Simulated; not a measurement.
# Charge state −1 of I_Se in CdSe (P6_3mc), part 2 of 2

Wanted: the geometry of I_Se at charge −1 in CdSe (P6_3mc), and the states that it brings. We take a cell of 72 host atoms with 1 Se taken out and 1 I put in.

Plane-wave PAW DFT, r2SCAN; relaxation and single points of a defect supercell at fixed charge in a uniform background.

So far: Set-up; Relaxing the atoms, r2SCAN.

## (3) Single point on the relaxed structure

Level of this step: plane-wave PAW DFT, r2SCAN; single point of a charged defect supercell on the structure relaxed with r2SCAN; PAW set soft_1.

Defect states can disperse in a cell of this size, so the energy is taken again at a 2×2×2 shifted mesh, on the relaxed structure. This run also reports how far each state near the gap is spread.

The sampling is now a 2×2×2 shifted mesh.

qm1.point/input.yaml

```yaml
crystal:
  checkpoint: "../qm1.relax.run"
  host: checkpoint
total_charge: -1
basis:
  ecutwfc: 500
  xc_grid: 2
hamiltonian:
  xc: r2scan
  pseudopotentials: { kind: paw, paw: { folder: soft_1 } }
kpoints:
  mp_grid: { grid: [2, 2, 2], shift: [0.5, 0.5, 0.5] }
scf:
  occupations: { method: fermi_dirac, width: 0.01 }
  max_iter: 100
output:
  forces: true
  eigenvalues: true
  charged_corrections:
    epsilon: [8.02, 8.02, 8.09]
    static_epsilon: [11.43, 11.43, 12.09]
    defect_position: [0.555556, 0.444444, 0.437971]
  eigenstates: { localisation: true }
  populations: true
  band_densities: [{ bands: [v1, v1] }, { bands: [c1, c1] }]
  write_density: true
  write_potential: true
  volumetric_format: npy
  elf: true
checkpoint:
  read: "../qm1.relax.run"
  write: "../qm1.point.run"
  compress: false
  write_wavefunctions: false
  write_every: 100000
```

The run is started by

```bash
$ dft run input.yaml --threads 6 --pin off --max-ram 37683MiB --backend cuda --events-out ev --progress --plain --runs-dir out
```

Numbers of over 12 decimals in the logs are rounded to 6 here.

Log:

```text
[...]
crystal.checkpoint: the structure is that of <dir>, a `relax` run, at its step 5: its result, under r2scan at a charge of -1 e; 72 atoms read, 0 with a starting moment; crystal.structure_sha256 for this input is
[...]
GPU FFT provider: cuFFT
GPU libraries: cuBLAS 13.8.2, cuFFT 12.4.0, cuSOLVER 12.3.4
Crystal: 72 atoms, lattice volume = 2079.577 Å³
Basis set: ecut = 500 eV, 52785 PW (Γ), exchange–correlation on 192×192×216 points (8 copies of the dense FFT grid, shifted against one another)
Bands: 779, of which v1, the nominal top of the filled ones, is band 649 counted from 1 (648 counted from 0)
Symmetry: 1 space group operations
[...]
k-points: 4 of 8 (time reversal used)
[...]
Stability of the state it starts from, as read at its close in the unpolarized treatment: not read negative (Ritz values of 1 − χ₀K, real part plus size of imaginary part, from 0.92 to 1.4, by its mixing steps under no symmetry)
[...]
GPU buffer pool allocated for 995328 grid points (all kernels)
[...]
SCF iter   7: F=-496964.600386 eV  HF=-496964.600386 eV  |F-HF|=2.39e-9  |Δ(HF+E_count)|=   1.66e-8  Δρ=8.13e-7  dr2=1.76e-8  dr2_τ=4.15e-10  ethr=7.70e-12  ⟨swp⟩=13.5  Hψ=25265  notcnv=0
SCF 1 converged in 7 iterations: F = -496964.600386 eV  dr2 = 1.76e-8
[...]
SCF converged after 7 iterations
Free energy (F): -496964.600386 eV
[...]
Internal energy: -496964.600386 eV  (E = F + TS)
E sigma→0 (E₀):  -496964.600386 eV
Fermi energy:    9.236597 eV
[...]
--- Forces (eV/Å), atoms counted from 1 ---
  atom   1  Cd     0.01481380    -0.01959851     0.02000286
  atom   2  Cd    -0.02307488     0.00050256     0.01507354
  [... 1 atom left out ...]
  atom   4  Se    -0.00759066     0.00669996    -0.00603656
  [... 23 atoms left out ...]
  atom  28  Se    -0.01759280     0.01379849    -0.01151784
  atom  29  Cd     0.01943214    -0.03140345     0.01097097
  [... 4 atoms left out ...]
  atom  34  Cd    -0.01813839     0.01319703     0.01338006
  [... 1 atom left out ...]
  atom  36  I      0.00164655     0.02221671    -0.01687178
  atom  37  Cd     0.01050731     0.00236253     0.01238850
  [... 6 atoms left out ...]
  atom  44  Se    -0.01977510    -0.00269772    -0.01108411
  [... 15 atoms left out ...]
  atom  60  Se    -0.01384477     0.01689267    -0.00513309
  atom  61  Cd     0.00071201    -0.01465315    -0.00214337
  [... 6 atoms left out ...]
  atom  68  Se     0.00253471     0.01096750     0.00188194
  [... 4 atoms left out ...]
  max |Σ_I F_I| component: 5.10e-3 eV/Å
[...]
F Makov-Payne    = n/a  (the rows are of the electrons' constant alone; dft place-levels tells what screens the charge)
[...]
--- Band table (eV) ---
[...]
[... further k-points left out ...]
--- Löwdin populations: 72 sites ---
  site symbol       q [e]
     0     Cd     18.7603
     1     Cd     18.7636
  [... 1 atom left out ...]
     3     Se     17.0935
  [... 23 atoms left out ...]
    27     Se     17.0944
    28     Cd     18.7943
  [... 4 atoms left out ...]
    33     Cd     18.7900
  [... 1 atom left out ...]
    35      I     17.5694
    36     Cd     18.7942
  [... 6 atoms left out ...]
    43     Se     17.0941
  [... 15 atoms left out ...]
    59     Se     17.0937
    60     Cd     18.7964
  [... 6 atoms left out ...]
    67     Se     17.0931
  [... 4 atoms left out ...]
  spilling = 0.004919 (of n_electrons = 1298.000000)
--- Band densities, each state counted as filled ---
  window                                       electrons  max residual (eV)  cut levels
  bands: [v1, v1]                               2.000000             2.6e-9           0
  bands: [c1, c1]                               2.000000             2.9e-4           0
```

Elapsed: 33 s, on 1 × NVIDIA H100 80GB HBM3 with 6 threads of AMD EPYC 7R13 (Zen 3), shared host; peak memory 6.3 GiB; 2.3 min of CPU time.

Under r2SCAN at a 2×2×2 shifted mesh the largest force component on this structure is 0.03 eV/Å.

From eigenstates.tsv, first k-point; energies on the run's zero. The participation number counts the atoms that a state is spread over, of 72; bands count from 0.

```csv
spin,band,energy (eV),occupation,participation,largest share on,share
both,643,6.279,2.00,43.6,Se32,0.05
both,644,6.290,2.00,48.4,Se16,0.04
both,645,6.304,2.00,43.4,Se32,0.04
both,646,6.446,2.00,48.2,Se20,0.03
both,647,6.494,2.00,47.2,Se24,0.04
both,648,8.997,2.00,71.4,Cd38,0.02
both,649,9.552,0.00,55.9,Cd29,0.04
both,650,9.578,0.00,59.5,Cd37,0.03
both,651,9.834,0.00,65.1,Cd34,0.04
both,652,9.960,0.00,61.8,Cd34,0.03
both,653,9.980,0.00,55.3,Cd61,0.06
```

Under r2SCAN at the first k-point of a 2×2×2 shifted mesh, the highest filled state is spread over 71 of 72 atoms, and the lowest empty one, 0.55 eV above it, is spread over 56 of 72 atoms.

Valence electrons by atom (Löwdin), nearest atoms first, with the excess over far atoms of the same element, which can also hold differences between inequivalent host sites (the log counts sites from 0):

```csv
atom,distance from the centre (Å),electrons,excess
I36,0.02,17.569,-
Cd29,2.99,18.794,0.030
Cd37,3.01,18.794,0.030
Cd61,3.01,18.796,0.033
Cd34,3.06,18.790,0.026
Se68,4.36,17.093,-0.007
Se28,4.36,17.094,-0.005
Se60,4.37,17.094,-0.006
```

Smooth density of the highest filled band in the ac plane at fractional y = 0.444, through the centre, with atoms of Cd and Se and I within 0.45 Å of it.

Ten even steps from '0' (-4.19 × 1e-3 Å⁻³) to '9' (5.71 × 1e-3 Å⁻³), each cell a mean:
```
4555457878654555446877754555445777764
4444458607854444458814964444446841775
4444446777644444445788754444445677754
4444444444444444444555544444444444444
5444555555555445566655665544555555555
4444565685555444566598565544455568555
4444455565554444455576555444445556555
4444445565544454445666654444444566554
4444444555444444444555544444444555544
4444444444444444444444444444444444444
5555544444455555444444444455554444444
5555544555445555444555444455554455544
4555457889744554445666654445445898864
4444458507854444446545654444446940774
4444446777644444445555544444445677654
4444445555444444444444444444444455554
5444556555555444455555554444455655565
4444565685555444456555555444456578555
4444455575554444455598555444455566555
4454445555544444455555554444445555554
4444445555444444445555554444444555544
4444444444444444455555554444444444444
5555544444445555555444455555554444444
5555544555445565544555545555544455544
```
Columns run along a (13.0 Å), rows up along c (14.2 Å). Atoms in or near the plane, at fractional coordinates: Cd at (0.22, 0.25), Se at (0.22, 0.44), Cd at (0.22, 0.75), Se at (0.22, 0.94), Cd at (0.56, 0.22), I at (0.56, 0.44), Cd at (0.55, 0.75), Se at (0.55, 0.94), Cd at (0.89, 0.25), Se at (0.89, 0.44), Cd at (0.89, 0.75), Se at (0.89, 0.94).

Smooth density of the lowest empty band in the ac plane at fractional y = 0.444, through the centre, with atoms of Cd and Se and I within 0.45 Å of it.

Ten even steps from '0' (-3.42 × 1e-3 Å⁻³) to '9' (8.95 × 1e-3 Å⁻³), each cell a mean:
```
3333334545533333334556633333333665433
3333344314643333334603953333334721333
3333334445432233334688633333223565433
3322233333222233333333333333333333333
3322333223333333345544565433334333333
3333333343333233345498465433334345333
3333333343333233334465454333333334333
3333333343332233334566543333333444433
3333333333332222233344333333333333333
3333222222233222222333333333333333333
3333222222223333222333333334433333333
3333233454323333333455433344433355433
3333335667533333334455533333334787643
3333335305543333333344443333335830443
3333334444433223333444433222233565433
3333333333222222233333322222333333333
3333333323333222333333433333334433443
3333333343333222344444454333344356344
3333333343333222344498454333334345343
3333334444433233334444453333334455443
3333333333333223334555543333333344333
3232222233332233333444443333333333333
3333222222223333333333333444333333333
3333333343323334333444333444333344333
```
Columns run along a (13.0 Å), rows up along c (14.2 Å). Atoms in or near the plane, at fractional coordinates: Cd at (0.22, 0.25), Se at (0.22, 0.44), Cd at (0.22, 0.75), Se at (0.22, 0.94), Cd at (0.56, 0.22), I at (0.56, 0.44), Cd at (0.55, 0.75), Se at (0.55, 0.94), Cd at (0.89, 0.25), Se at (0.89, 0.44), Cd at (0.89, 0.75), Se at (0.89, 0.94).

Electrostatic potential energy in the ac plane at fractional y = 0.444, through the centre, with atoms of Cd and Se and I within 0.45 Å of it. With pseudopotentials it is smooth inside the atoms' cores, unlike the true potential.

Ten even steps from '0' (-22 eV) to '9' (12 eV), each cell a mean:
```
9888974565489888985466478988887456458
9999964897479999984699458999985499648
9999986444689999997444589999998544479
9999998878899999999877899999999877899
9999985323689999986423479999997532468
9999862000269999973000158999985100037
9999862001379999984100268999986200147
9989987656799989998655789999998755689
9999999999999999999999999999999999999
9999999999999999999999999999999999999
9999999999999999999999999999999999999
9888998777899989998655789998999877899
9888974564589999973011058999997456458
9999964897379999960175028999996499648
9999985454689999984100168999998545469
9999998878899999998877899999999877899
9999986434689999998777899999998533478
9999962000269999985211368999985100037
9999862000378999973000048999985200137
9999987545789999985211368999998654679
9999999999999999998777899999999999999
9999999999999999999999999999999999999
9999999999999999999999999999999999999
9888998767899888999767899888899877799
```
Columns run along a (13.0 Å; values clipped at the 3rd and 97th percentile), rows up along c (14.2 Å). Atoms in or near the plane, at fractional coordinates: Cd at (0.22, 0.25), Se at (0.22, 0.44), Cd at (0.22, 0.75), Se at (0.22, 0.94), Cd at (0.56, 0.22), I at (0.56, 0.44), Cd at (0.55, 0.75), Se at (0.55, 0.94), Cd at (0.89, 0.25), Se at (0.89, 0.44), Cd at (0.89, 0.75), Se at (0.89, 0.94).

From the caveats of place-levels on the r2SCAN run of this state at a 2×2×2 shifted mesh, each cut to its opening words:

- charge −1: it parts from the run at its places by a charge that spreads by about 5.4 Å along one vector (2 Å or more is wide), by its potential at epsilon [8.02, 8.02, [...]
- charge −1: a band-filling correction moves a carrier to the host's band edge, which changes its energy by -1.823 eV
- charge −1: its alignment with the host at atomic sites is doubtful: the mean over the far sites moves by -0.0589 eV from their farther parts to their nearer, more than [...]
- charge −1: its displacements don't fall off away from the defect: farther atoms stand 0.017 Å off the host's places

## (4) Results

```json
{
  "charge": "−1",
  "total moment": "none, the run has no spin polarisation",
  "energy gained in the first finished relaxation of this state as set up": "1.82 eV, from the randomly displaced start",
  "largest displacement from the ideal sites": "0.40 Å",
  "neighbours of I36": "Cd 3.00, Cd 3.01, Cd 3.02, Cd 3.05, Se 4.36, Se 4.36, Se 4.36, Se 4.37, Se 4.37, Se 4.37, Se 4.37, Se 4.38, Se 4.38, Se 4.40 Å",
  "move of I36 off its site": "0.02 Å",
  "highest filled state at the first k-point": "spread over 71 of 72 atoms",
  "lowest empty state at the first k-point": "0.55 eV above it, spread over 56 of 72 atoms"
}
```

**Reading.** At charge −1 the cell relaxes by 1.82 eV from its start (a figure that depends in part on that start) in its first finished relaxation; after the last one (r2SCAN) atoms stand up to 0.40 Å from the ideal sites; at the first k-point the highest filled state is spread over 71 of 72 atoms and the lowest empty one lies 0.55 eV above it. place-levels (r2SCAN) holds charge −1 at 0 μB (lowest) and 2 μB (0.74 eV over the lowest), and puts (0/−1) at 1.11 eV (with band filling) (no change of the lowest state) above the valence top, with a gap of 1.10 eV. The energy fell by 1.818 eV from the randomly displaced start; against the sites as typed, Cd34 ends farthest off, by 0.40 Å, once the mean shift is taken out. Against a neutral run at the same places, place-levels reads the difference in charge as wide (5.45 Å where it is widest against the cell, wide from 1.95 Å); the carrier so read can be that of either run. Under r2SCAN at a 2×2×2 shifted mesh, the place-levels run that reads this state adds a band-filling term of -1.82 eV, which it does where it finds carriers beyond a band edge of the host. Limits: r2SCAN makes the gap too small and tends to spread out bound carriers; spin–orbit coupling, which can matter with heavy atoms, is left out.

[Logs are printed without paths, hosts, clocks, repeated set-up lines and the standing remarks that a program may print on its own settings, such as how far it seeks lower states.]

[Hosts, paths, dates, database ids (printed as entryN), source tags and the programs' standing remarks are cut or masked in the printed files.]

[A defect's name tells the site on which it was built; relaxed atoms can leave that site.]

[For some hosts the program warned that the k-mesh of the response run may be too coarse for force constants and the static dielectric constant; such warnings are not shown here.]
